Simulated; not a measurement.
# Br_F (−1) in a 36-atom cell of Cs2SiF6 (Fm-3m)

How does the lattice of Cs2SiF6 (Fm-3m) respond to Br_F at charge −1, and which states lie at the filling edge? The model is a cell of 36 host atoms with 1 F taken out and 1 Br put in.

Program: an electronic-structure code. Level of theory: plane-wave PAW DFT, PBEsol; relaxation and single points of a defect supercell at fixed charge in a uniform background. Results are calculated unless marked as measured.

### Step 1. The starting structure

The cell holds 36 atoms: 8 Cs, 4 Si, 23 F and 1 Br. Cell: a = 8.845 Å, b = 8.845 Å, c = 8.845 Å, α = 90.0°, β = 90.0°, γ = 90.0°. It derives from Cs2SiF6 (space group Fm-3m). Nearest the centre at fractional (0.500, 0.807, 0.500): Br16 at 0.00 Å, Si11 at 1.71 Å, F23 at 2.42 Å, F19 at 2.42 Å, F29 at 2.42 Å, F35 at 2.42 Å, Cs2 at 3.17 Å, Cs8 at 3.17 Å. The cell carries charge −1.

Screening for the image-charge correction: ε∞ = 2.06, ε0 = 5.66, from a response run on this crystal (DFPT, PBEsol) at that run's own cell.

The cell's shortest repeat is 8.8 Å.

The total moment is held at 1 μB.

### Step 2. Relaxation, PBEsol

Each atom starts 0.08 Å or so off its site in a random direction: a symmetric start keeps its symmetry, and would miss off-centre moves and Jahn–Teller distortions. Forces are taken at one point at (¼, ¼, ¼). The cell holds 1 electron more than the neutral one, with a uniform background that keeps it neutral on the whole. The electron count is odd, so at least one spin is unpaired; this run locks the moment at 1 μB.

The input, qm1_M1.relax/input.yaml:

```yaml
crystal:
  lattice:
    - [8.845254, 0.0, 0.0]
    - [0.0, 8.845254, 0.0]
    - [0.0, 0.0, 8.845254]
  atoms:
    - { symbol: Cs, position: [0.25, 0.25, 0.75] }
    - { symbol: Cs, position: [0.25, 0.75, 0.25] }
    - { symbol: Cs, position: [0.75, 0.25, 0.25] }
    - { symbol: Cs, position: [0.75, 0.75, 0.75] }
    - { symbol: Cs, position: [0.25, 0.25, 0.25] }
    - { symbol: Cs, position: [0.25, 0.75, 0.75] }
    - { symbol: Cs, position: [0.75, 0.25, 0.75] }
    - { symbol: Cs, position: [0.75, 0.75, 0.25] }
    - { symbol: Si, position: [0.0, 0.0, 0.0] }
    - { symbol: Si, position: [0.0, 0.5, 0.5] }
    - { symbol: Si, position: [0.5, 0.0, 0.5] }
    - { symbol: Si, position: [0.5, 0.5, 0.0] }
    - { symbol: F, position: [0.0, 0.30692113, 0.5] }
    - { symbol: F, position: [0.0, 0.80692113, 0.0] }
    - { symbol: F, position: [0.5, 0.30692113, 0.0] }
    - { symbol: F, position: [0.5, 0.80692113, 0.5] }
    - { symbol: F, position: [0.0, 0.0, 0.19307887] }
    - { symbol: F, position: [0.0, 0.5, 0.69307887] }
    - { symbol: F, position: [0.5, 0.0, 0.69307887] }
    - { symbol: F, position: [0.5, 0.5, 0.19307887] }
    - { symbol: F, position: [0.0, 0.0, 0.80692113] }
    - { symbol: F, position: [0.0, 0.5, 0.30692113] }
    - { symbol: F, position: [0.5, 0.0, 0.30692113] }
    - { symbol: F, position: [0.5, 0.5, 0.80692113] }
    - { symbol: F, position: [0.0, 0.19307887, 0.0] }
    - { symbol: F, position: [0.0, 0.69307887, 0.5] }
    - { symbol: F, position: [0.5, 0.19307887, 0.5] }
    - { symbol: F, position: [0.5, 0.69307887, 0.0] }
    - { symbol: F, position: [0.30692113, 0.0, 0.5] }
    - { symbol: F, position: [0.30692113, 0.5, 0.0] }
    - { symbol: F, position: [0.80692113, 0.0, 0.0] }
    - { symbol: F, position: [0.80692113, 0.5, 0.5] }
    - { symbol: F, position: [0.19307887, 0.0, 0.0] }
    - { symbol: F, position: [0.19307887, 0.5, 0.5] }
    - { symbol: F, position: [0.69307887, 0.0, 0.5] }
    - { symbol: F, position: [0.69307887, 0.5, 0.0] }
  supercell: [1, 1, 1]
  defects: [{ substitution: { at: 15, symbol: Br } }]
total_charge: -1
basis:
  ecutwfc: 420
  xc_grid: 2
hamiltonian:
  xc: pbesol
kpoints:
  mp_grid: { grid: [1, 1, 1], shift: [0.25, 0.25, 0.25] }
magnetization:
  spin_polarized: true
  initial_magnetization: 1
  spin_locking: { lock_magnetization: hard }
scf:
  occupations: { method: fixed }
  max_iter: 100
output:
  forces: true
  charged_corrections: { epsilon: 2.06, static_epsilon: 5.66 }
relax:
  f_tol: 0.02
  max_steps: 80
  random_displacement: { amplitude: 0.08, seed: 3941 }
checkpoint:
  write: "../qm1_M1.relax.run"
  compress: false
  write_wavefunctions: true
  write_every: 100000
```

Command:

```sh
> dft run input.yaml --threads 4 --pin off --max-ram 13189MiB --backend cpu --events-out ev --progress --plain --runs-dir out
```

Numbers of over 12 decimals in the logs are rounded to 6 here.

Output:

```text
[... repeated set-up lines and file paths are left out, and long positions are rounded to six places ...]
Engine: dft, aarch64-unknown-linux-gnu
Pseudopotentials: kind: paw
Pseudopotential: Cs, paw, valence charge 9, recommended cutoff 420 eV (normal), Cs.paw
Pseudopotential: Si, paw, valence charge 4, recommended cutoff 420 eV (normal), Si.paw
Pseudopotential: F, paw, valence charge 7, recommended cutoff 420 eV (normal), F.paw
Pseudopotential: Br, paw, valence charge 7, recommended cutoff 420 eV (normal), Br.paw
Functional definition: PBEsol
  exchange = pbesol_x
  correlation = pbesol_c
Crystal: 36 atoms, lattice volume = 692.040 Å³
Basis set: ecut = 420 eV, 13517 PW (Γ), exchange–correlation on 120×120×120 points (8 copies of the dense FFT grid, shifted against one another)
Bands: 165, of which v1, the nominal top of the filled ones, is band 129 counted from 1 (128 counted from 0)
Symmetry: 1 space group operations
k-points: 1
Non-local potential: Cs, projectors of the file, l = 0: 3, l = 1: 2, l = 2: 2, l = 3: 2
Non-local potential: Si, projectors of the file, l = 0: 2, l = 1: 2, l = 2: 2
Non-local potential: F, projectors of the file, l = 0: 2, l = 1: 2, l = 2: 1
Non-local potential: Br, projectors of the file, l = 0: 2, l = 1: 2, l = 2: 2
PAW form: soft (Blöchl's): semilocal exchange-correlation on the pseudo side does not see the compensation charge
PAW frozen core: Cs, regenerated for the run's functional, and the local potential with it (the file was generated under x = pbe(κ = 0.804, μ = 0.219515), c = pbe(β = 0.066725))
PAW frozen core: Si, regenerated for the run's functional, and the local potential with it (the file was generated under x = pbe(κ = 0.804, μ = 0.219515), c = pbe(β = 0.066725))
PAW frozen core: F, regenerated for the run's functional, and the local potential with it (the file was generated under x = pbe(κ = 0.804, μ = 0.219515), c = pbe(β = 0.066725))
PAW frozen core: Br, regenerated for the run's functional, and the local potential with it (the file was generated under x = pbe(κ = 0.804, μ = 0.219515), c = pbe(β = 0.066725))
PAW one-centre angular grid: Cs, 194 points (default); XC on 64 Gauss nodes
PAW one-centre angular grid: Si, 110 points (default); XC on 64 Gauss nodes
PAW one-centre angular grid: F, 110 points (default); XC on 64 Gauss nodes
PAW one-centre angular grid: Br, 110 points (default); XC on 64 Gauss nodes
Initial density: superposition of atomic densities (chi_scale 0.1, normalization cell, long waves kept (reshape's long-wave potential 0.19 eV rms))
Starting moments: Σ|m| = 1 μB on 36 of 36 sites
Initial wavefunctions: pseudopotential atomic-orbital guess
Functional: x = pbesol(κ = 0.804, μ = 0.123457), c = pbesol(β = 0.046)
SCF iter   1: F=—  HF=-68380.995971 eV  |F-HF|=—  |Δ(HF+E_count)|=         —  Δρ=5.14e-2 (↑5.14e-2 ↓4.88e-2)  dr2=8.64e1  dr2_m=3.65e-2  M=1.000 μB ∫|m|=1.036 μB  β_m=0.30  ethr=3.10e-3  ⟨swp⟩=7.0  Hψ=1218  notcnv=0  defer=62
preconditioner: auto → Resta (q_TF=auto, 2.313 Å⁻¹)  ε∞=4.6  [insulator: Δε(μ)=0.451 eV  Ē_g=10.390 eV  n_scr=146 (ndim 8)  ℏωp=19.6 eV  f_vac=0.083  ε∞_Penn≈4.6]
spin=Collinear: Resta preconditioning applied to the charge; magnetization (m = ρ↑ − ρ↓) channel mixes plain (no charge-response kernel on spin).
SCF iter   2: F=—  HF=-68362.817174 eV  |F-HF|=—  |Δ(HF+E_count)|=    1.82e1  Δρ=2.10e-2 (↑2.10e-2 ↓1.92e-2)  dr2=2.78e1  dr2_m=2.15e-2  M=1.000 μB ∫|m|=1.033 μB  β_m=0.43  ethr=3.10e-3  ⟨swp⟩=3.0  Hψ=637  notcnv=0  defer=66
SCF iter   3: F=—  HF=-68354.501035 eV  |F-HF|=—  |Δ(HF+E_count)|=    8.32e0  Δρ=8.73e-3 (↑8.33e-3 ↓8.73e-3)  dr2=5.42e0  dr2_m=1.40e-2  M=1.000 μB ∫|m|=1.037 μB  β_m=0.58  ethr=3.10e-3  ⟨swp⟩=3.5  Hψ=684  notcnv=0  defer=66
SCF iter   4: F=—  HF=-68352.198402 eV  |F-HF|=—  |Δ(HF+E_count)|=    2.30e0  Δρ=2.93e-3 (↑2.91e-3 ↓2.93e-3)  dr2=3.69e-1  dr2_m=4.88e-4  M=1.000 μB ∫|m|=1.018 μB  β_m=0.67  ethr=2.11e-3  ⟨swp⟩=3.0  Hψ=666  notcnv=0  defer=64
SCF iter   5: F=—  HF=-68352.100365 eV  |F-HF|=—  |Δ(HF+E_count)|=   9.80e-2  Δρ=1.49e-3 (↑1.47e-3 ↓1.49e-3)  dr2=6.06e-2  dr2_m=1.35e-4  M=1.000 μB ∫|m|=1.020 μB  β_m=0.81  ethr=1.44e-4  ⟨swp⟩=3.5  Hψ=532  notcnv=0  defer=69
SCF iter   6: F=—  HF=-68352.110969 eV  |F-HF|=—  |Δ(HF+E_count)|=   1.06e-2  Δρ=1.12e-3 (↑1.12e-3 ↓1.11e-3)  dr2=2.12e-2  dr2_m=1.03e-5  M=1.000 μB ∫|m|=1.016 μB  β_m=0.71  ethr=2.36e-5  ⟨swp⟩=3.5  Hψ=531  notcnv=0  defer=69
SCF iter   7: F=—  HF=-68352.106885 eV  |F-HF|=—  |Δ(HF+E_count)|=   4.08e-3  Δρ=1.65e-4 (↑1.65e-4 ↓1.63e-4)  dr2=1.39e-3  dr2_m=1.88e-6  M=1.000 μB ∫|m|=1.016 μB  β_m=0.85  ethr=8.26e-6  ⟨swp⟩=2.0  Hψ=527  notcnv=0  defer=69
SCF iter   8: F=—  HF=-68352.106860 eV  |F-HF|=—  |Δ(HF+E_count)|=   2.54e-5  Δρ=1.01e-4 (↑1.01e-4 ↓9.64e-5)  dr2=2.96e-4  dr2_m=4.83e-7  M=1.000 μB ∫|m|=1.016 μB  β_m=0.89  ethr=5.40e-7  ⟨swp⟩=3.0  Hψ=530  notcnv=0  defer=69
SCF iter   9: F=—  HF=-68352.106897 eV  |F-HF|=—  |Δ(HF+E_count)|=   3.75e-5  Δρ=7.74e-5 (↑7.74e-5 ↓7.48e-5)  dr2=1.27e-4  dr2_m=2.39e-7  M=1.000 μB ∫|m|=1.016 μB  β_m=0.81  ethr=1.15e-7  ⟨swp⟩=2.5  Hψ=528  notcnv=0  defer=69
SCF iter  10: F=—  HF=-68352.106892 eV  |F-HF|=—  |Δ(HF+E_count)|=   4.78e-6  Δρ=1.63e-5 (↑1.63e-5 ↓1.36e-5)  dr2=1.17e-5  dr2_m=8.33e-8  M=1.000 μB ∫|m|=1.016 μB  β_m=0.91  ethr=4.95e-8  ⟨swp⟩=3.0  Hψ=529  notcnv=0  defer=69
SCF iter  11: F=-68352.106896 eV  HF=-68352.106898 eV  |F-HF|=2.71e-6  |Δ(HF+E_count)|=   6.00e-6  Δρ=1.03e-5 (↑1.03e-5 ↓9.85e-6)  dr2=4.06e-6  dr2_m=3.55e-9  M=1.000 μB ∫|m|=1.016 μB  ethr=3.89e-9  ⟨swp⟩=5.5  Hψ=1042  notcnv=0
SCF 1 converged in 11 iterations: F = -68352.106896 eV  dr2 = 4.06e-6
  greatest PAW one-centre occupation: 0.933 electrons in one spin orbital (limit 2), on the F atom at site 35 (counted from 0), in its partial waves of l = 0
relax step   1: F+E_penalty+E_count = -68352.10689567 eV  Δ(F+E_penalty+E_count) = +0.000e0 eV  max|allowed force component| = 2.111e1 eV/Å  Δτ_max = 0.0000 Å  (11 SCF iters, dr2 threshold 1.00e-5 eV, accepted)
[... the SCF cycles and remarks between the steps are left out from here to the last step ...]
relax step   2: F+E_penalty+E_count = -68355.80112777 eV  Δ(F+E_penalty+E_count) = -3.694e0 eV  max|allowed force component| = 7.085e0 eV/Å  Δτ_max = 0.1948 Å  (6 SCF iters, dr2 threshold 1.00e-4 eV, accepted)
relax step   3: F+E_penalty+E_count = -68357.59145544 eV  Δ(F+E_penalty+E_count) = -1.790e0 eV  max|allowed force component| = 2.372e0 eV/Å  Δτ_max = 0.1991 Å  (6 SCF iters, dr2 threshold 1.00e-4 eV, accepted)
[...]
SCF iter   6: F=-68358.724920 eV  HF=-68358.724920 eV  |F-HF|=3.06e-9  |Δ(HF+E_count)|=   1.70e-7  Δρ=1.95e-6 (↑1.89e-6 ↓1.95e-6)  dr2=7.11e-8  dr2_m=2.90e-10  M=1.000 μB ∫|m|=1.031 μB  ethr=3.89e-11  ⟨swp⟩=5.0  Hψ=1056  notcnv=0
SCF 13 converged in 6 iterations: F = -68358.724920 eV  dr2 = 7.11e-8
relax step  13: F+E_penalty+E_count = -68358.72492015 eV  Δ(F+E_penalty+E_count) = -1.012e-3 eV  max|allowed force component| = 1.176e-2 eV/Å  Δτ_max = 0.0118 Å  (6 SCF iters, accepted)
NSCF: frozen V_eff on 1 k-points
the band table was solved once a step of the walk had ended and its energy, with any forces and stress, was formed, with the checks that follow a solve (1697 applications of the Hamiltonian). They found nothing against the state; [...]
SCF converged after 6 iterations
Stability checked in part: among states of this total moment the steps that led to this state did not find it unstable. No probe was made; neither looks for a lower state of another moment (fixed_total_moment; see scf.lower_state_search)
Magnetization: 1.0000 μB (129.0000 up, 128.0000 down)
Absolute magnetization: 1.0306 μB (∫|ρ↑−ρ↓|, with the PAW one-centre terms)
Spin contamination: 0.0019 ħ² per cell (⟨S²⟩ above its minimum at these occupations)
Per-site moments (μB) at R_I (Å): [(0.00136693, 1.264745), (0.00171698, 1.306647), (0.00136868, 1.266486), [... 33 left out ...]
Free energy (F): -68358.724920 eV
Harris-Foulkes:  -68358.724920 eV  (|F-HF|=3.06e-9)
Internal energy: -68358.724920 eV  (E = F + TS)
E sigma→0 (E₀):  -68358.724920 eV
Fermi energy:    6.849246 (↑ 6.849246, ↓ 3.884166) eV
--- Per-component energies (eV) ---
  E_band       = -1369.190317
  E_kinetic    = 6246.799798
  E_local      = -20216.456070  (includes V_loc(G=0)·N_el)
  E_nonlocal   = 2106.104228
  E_hartree    = 7939.160954
  E_xc         = -3697.821242
  E_vxc        = -3669.377551  (∫ρ·V_xc dr)
  E_paw        = -48524.927480  (= ΣΔE_a)
  E_vpaw       = -1714.635333  (= ΣTr[D̂ρ^β])
  E_aug_tail   = 0.046488  (compensation charges beyond the density's cutoff)
  E_ewald      = -12213.979571
  E_core_change = 2.347974  (= ΣΔE_core)
  E_smearing   = -0.000000  (= −TS)
  E_closure    = -0.000000  (closes the sum)
  E_deformation_potential = -12.045443  (in the stress; not in F)
  Σ components = -68358.724920   (vs F -68358.724920, Δ=0.00e0)
--- Forces (eV/Å), atoms counted from 1 ---
  atom   1  Cs     0.00154698     0.00289330     0.00236571
  atom   2  Cs     0.00187348    -0.00253596    -0.00120359
  atom   3  Cs    -0.00083160     0.00243672    -0.00117215
  atom   4  Cs    -0.00110300    -0.00292499    -0.00030784
  atom   5  Cs    -0.00018981     0.00199798     0.00156609
  atom   6  Cs     0.00058531    -0.00102200    -0.00082991
  atom   7  Cs    -0.00046104     0.00101418    -0.00125157
  atom   8  Cs    -0.00176308    -0.00134386     0.00222583
  atom   9  Si    -0.00154662    -0.00432640    -0.00177265
  atom  10  Si    -0.00203778     0.00494255    -0.00042853
  atom  11  Si     0.00431579    -0.00473708     0.00376842
  atom  12  Si    -0.00031627     0.00401921    -0.00326432
  atom  13  F      0.00095373    -0.00547637     0.00046563
  atom  14  F      0.00033961     0.00079600     0.00081920
  atom  15  F      0.00105678    -0.00615435     0.00151080
  atom  16  Br    -0.00117465    -0.00132596    -0.00068509
  atom  17  F     -0.00036343     0.00188939     0.00125616
  atom  18  F      0.00055931     0.00096976     0.00224164
  atom  19  F     -0.00322700     0.00147771    -0.00012296
  atom  20  F      0.00015279    -0.00190165    -0.01171179
  atom  21  F     -0.00036795     0.00154308     0.00147912
  atom  22  F     -0.00070882     0.00083435    -0.00490749
  atom  23  F     -0.00179350     0.00046248    -0.00130592
  atom  24  F      0.00183682    -0.00376963     0.01176563
  atom  25  F     -0.00006762     0.00222200     0.00011610
  atom  26  F      0.00063267     0.00352016    -0.00018766
  atom  27  F      0.00046363    -0.00147952     0.00123469
  atom  28  F     -0.00008270     0.00404101     0.00013896
  atom  29  F      0.00060487    -0.00198003    -0.00145555
  atom  30  F     -0.00554070     0.00051497     0.00110831
  atom  31  F      0.00216554     0.00174271    -0.00156181
  atom  32  F      0.00862839    -0.00388142    -0.00091542
  atom  33  F      0.00123114     0.00182674     0.00021754
  atom  34  F     -0.01065174    -0.00114583     0.00289653
  atom  35  F      0.00263040     0.00398228    -0.00125811
  atom  36  F      0.00266303     0.00092453    -0.00077384
  max |Σ_I F_I| component: 6.01e-5 eV/Å
--- Charged-cell corrections in eV (Makov–Payne, q = -1.000 e, ε = 5.660) ---
  F (periodic)     = -68358.724920  (uncorrected; the corrections below are reported, never added to it)
  E_corr1          = +0.408037  (monopole, q²α_M/2εL)
  F Makov-Payne    = -68358.316883  (F + E_corr1; no measured alignment; for a localised charge, not one spread in a band: unchecked)
  no potential alignment in this run, which stands beside a crystal: run the host's input off dft write-host-input, and read the two finished runs by dft place-levels (neither reads a slab, a wire or a sheet, whose cell leaves a vacuum)
--- Band table (eV) ---
  k-point 0 ↑: bands = ["-20.6587", "-20.5440", "-20.5363", "-19.7870", [... 157 left out ...] "12.4552", "12.5722", "12.6022", "12.6307"]
  k-point 0 ↓: bands = ["-20.6585", "-20.5435", "-20.5358", "-19.7274", [... 157 left out ...] "12.4704", "12.6123", "12.6137", "12.6629"]
--- Relaxed structure (13 steps of the walk, 13 accepted, 0 SCFs on fresh bases) ---
  F+E_penalty+E_count = -68358.72492015 eV   max|allowed force component| = 1.176e-2 eV/Å
  atoms:
    - { symbol: Cs, position: [0.254011, 0.258942, 0.745299] }
    - { symbol: Cs, position: [0.249526, 0.758756, 0.248844] }
    - { symbol: Cs, position: [0.746347, 0.258736, 0.253329] }
    - { symbol: Cs, position: [0.750983, 0.758786, 0.749869] }
    - { symbol: Cs, position: [0.253444, 0.258335, 0.252232] }
    - { symbol: Cs, position: [0.249742, 0.759759, 0.749417] }
    - { symbol: Cs, position: [0.745865, 0.258270, 0.745015] }
    - { symbol: Cs, position: [0.750432, 0.759633, 0.248494] }
    - { symbol: Si, position: [-7.680610494718286e-5, 0.011544, -0.001015] }
    - { symbol: Si, position: [0.000272, 0.497059, 0.499163] }
    - { symbol: Si, position: [0.499321, 0.012627, 0.498724] }
    - { symbol: Si, position: [0.500175, 0.497155, -0.000742] }
    - { symbol: F, position: [0.000148, 0.302986, 0.499082] }
    - { symbol: F, position: [-1.235823266256711e-5, 0.818250, -0.001033] }
    - { symbol: F, position: [0.499988, 0.303082, -0.000916] }
    - { symbol: Br, position: [0.500486, 0.631047, 0.499360] }
    - { symbol: F, position: [-2.3219687872500576e-7, 0.011094, 0.191875] }
    - { symbol: F, position: [0.000662, 0.498524, 0.693314] }
    - { symbol: F, position: [0.499604, 0.017933, 0.700046] }
    - { symbol: F, position: [0.500027, 0.494608, 0.188708] }
    - { symbol: F, position: [-0.000156, 0.011172, 0.806088] }
    - { symbol: F, position: [-0.000171, 0.498718, 0.305008] }
    - { symbol: F, position: [0.499478, 0.018371, 0.297459] }
    - { symbol: F, position: [0.500259, 0.494921, 0.809788] }
    - { symbol: F, position: [-0.000132, 0.204097, -0.000997] }
    - { symbol: F, position: [0.000344, 0.691023, 0.499246] }
    - { symbol: F, position: [0.500184, 0.205593, 0.498902] }
    - { symbol: F, position: [0.500357, 0.691109, -0.000617] }
    - { symbol: F, position: [0.298028, 0.019162, 0.498881] }
    - { symbol: F, position: [0.306027, 0.498923, -0.000888] }
    - { symbol: F, position: [0.807017, 0.011100, -0.000852] }
    - { symbol: F, position: [0.810824, 0.494777, 0.499600] }
    - { symbol: F, position: [0.192805, 0.011160, -0.001142] }
    - { symbol: F, position: [0.189721, 0.494574, 0.498646] }
    - { symbol: F, position: [0.700608, 0.017143, 0.498753] }
    - { symbol: F, position: [0.694329, 0.498495, -0.000653] }
```

It took 97 s on 4 threads of Arm Neoverse V2, shared host; peak memory 1.5 GiB; 6.2 min of CPU time.

Step by step:

```csv
step,energy less that of the first step (eV),largest force component (eV/Å)
1,0.0000,21.1063
2,-3.6942,7.0846
3,-5.4846,2.3716
4,-5.9669,0.8571
5,-6.0821,0.3987
6,-6.2011,0.4867
7,-6.2786,0.7001
8,-6.4514,0.8477
9,-6.5097,0.8691
10,-6.5727,0.1647
11,-6.6142,0.0586
12,-6.6170,0.0491
13,-6.6180,0.0118
```

The atoms that moved most (Å, from the sites as typed, ahead of the random displacement, the mean shift of all atoms taken out):

```csv
atom,dx,dy,dz,length
Br16,0.004,-1.562,0.003,1.562
F29,-0.079,0.163,-0.002,0.181
F23,-0.005,0.156,-0.075,0.173
F19,-0.004,0.152,0.070,0.167
F35,0.066,0.145,-0.003,0.159
Si11,-0.006,0.105,-0.003,0.105
F27,0.002,0.104,-0.001,0.104
Si9,-0.001,0.095,-0.001,0.095
```

Final coordinates:

```xyz
36
Lattice="8.8453 0.0000 0.0000 0.0000 8.8453 0.0000 0.0000 0.0000 8.8453" Properties=species:S:1:pos:R:3 pbc="T T T"
Cs    2.2468    2.2904    6.5924
Cs    2.2071    6.7114    2.2011
Cs    6.6016    2.2886    2.2408
Cs    6.6426    6.7117    6.6328
Cs    2.2418    2.2850    2.2311
Cs    2.2090    6.7203    6.6288
Cs    6.5974    2.2845    6.5898
Cs    6.6378    6.7191    2.1980
Si   -0.0007    0.1021   -0.0090
Si    0.0024    4.3966    4.4152
Si    4.4166    0.1117    4.4113
Si    4.4242    4.3975   -0.0066
F     0.0013    2.6800    4.4145
F    -0.0001    7.2376   -0.0091
F     4.4225    2.6808   -0.0081
Br    4.4269    5.5818    4.4170
F     0.0000    0.0981    1.6972
F     0.0059    4.4096    6.1325
F     4.4191    0.1586    6.1921
F     4.4229    4.3749    1.6692
F    -0.0014    0.0988    7.1301
F    -0.0015    4.4113    2.6979
F     4.4180    0.1625    2.6311
F     4.4249    4.3777    7.1628
F    -0.0012    1.8053   -0.0088
F     0.0030    6.1123    4.4160
F     4.4243    1.8185    4.4129
F     4.4258    6.1130   -0.0055
F     2.6361    0.1695    4.4127
F     2.7069    4.4131   -0.0079
F     7.1383    0.0982   -0.0075
F     7.1719    4.3764    4.4191
F     1.7054    0.0987   -0.0101
F     1.6781    4.3746    4.4107
F     6.1971    0.1516    4.4116
F     6.1415    4.4093   -0.0058
```

The largest force component ends at 0.0118 eV/Å, within the tolerance of 0.02 eV/Å. The energy fell by 6.62 eV, counted from the randomly displaced start.

Neighbours of Br16 at the end:

```csv
atom,distance (Å)
F32,2.998
F24,2.998
F20,3.001
F34,3.002
Cs4,3.331
Cs8,3.332
Cs6,3.333
Cs2,3.334
Si11,3.375
```

Among the bonds that opened: Si11–Br16 1.71 to 3.38 Å.

(Part 1 of 2 ends here.)

[Logs are printed without paths, hosts, clocks, repeated set-up lines and the standing remarks that a program may print on its own settings, such as how far it seeks lower states.]

[Hosts, paths, dates, database ids (printed as entryN), source tags and the programs' standing remarks are cut or masked in the printed files.]

[A defect's name tells the site on which it was built; relaxed atoms can leave that site.]

[For some hosts the program warned that the k-mesh of the response run may be too coarse for force constants and the static dielectric constant; such warnings are not shown here.]
